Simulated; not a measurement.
# AlCo (Pm-3m): energy less the reference against strain, fitted and tested on a withheld row

System: AlCo (Pm-3m), 1 Al and 1 Co in the cell. From the study “AlCo (Pm-3m): modes against uniaxial strain along [110]”.

Method: DFT LDA, scalar-relativistic, plane waves, PAW; PAW set soft_1. Settings shared by all rows: cutoff 420 eV. The runs are without spin polarisation, although Co often carries a moment. The PAW files were made for PBE; the program adapts parts of them to the functional of the run, but their partial waves stay those of PBE, an approximation that was not tested in this session. Only the zone centre was solved, so an instability at another wavevector cannot show here.

Stress is positive in compression; energies are extrapolated to zero smearing, and E0 is that at rest; the edges not held and the atoms are relaxed in each cell; all runs use 16×16×16 k points and Methfessel-Paxton smearing of 0.2 eV.

The table, with one value held back:

```tsv
strain (%)	energy less the reference (meV/atom)
-4	18.31
-3	10.29
-2	4.57
-1	1.14
0	0.00
1	1.14
2	4.49
3	?
4	17.47
```

**Question.** What energy less the reference should the row at strain = 3 % hold? Fit a suitable law to the other rows.

**Law.** Counted from rest, the energy starts with the square of the strain, and a cubic term holds the first anharmonic part. In symbols, E = c2 x² + c3 x³, x in %, with energy less the reference in meV/atom.

**Fit.** Least squares on 7 rows gives c2 = 1.1196 and c3 = -0.0066473.

```tsv
strain (%)	computed	fit	computed − fit
-4	18.31	18.339	-0.029
-3	10.29	10.256	0.034
-2	4.57	4.532	0.038
-1	1.14	1.126	0.014
1	1.14	1.113	0.027
2	4.49	4.425	0.065
4	17.47	17.488	-0.018
```

The cubic term is negative, so stretching costs less than compression of the same size.

**Prediction.** At strain = 3 % the law predicts 9.897 meV/atom. The computed value is 9.98 meV/atom, 0.083 above the prediction. The row lies between fitted rows, so this is an interpolation. The miss is 2.3 times the rms residual of the fit, 0.036.

Measured cost of this study's runs, whether or not they are used above (LDA, AlCo, 2 atoms, cutoff 420 eV), all on 4 threads of Arm Neoverse V2, shared host:

| run | k-mesh | runs | wall time |
| --- | --- | --- | --- |
| cell relaxation | 14×14×14 | 1 | 3 s |
| cell relaxation | 16×16×16 | 9 | 2.8 to 11 s each |
| DFPT phonons | 16×16×16 | 9 | 6.8 to 29 s each |

[Logs are printed without paths, hosts, clocks, repeated set-up lines and the standing remarks that a program may print on its own settings, such as how far it seeks lower states.]

[Hosts, paths, dates, database ids (printed as entryN), source tags and the programs' standing remarks are cut or masked in the printed files.]
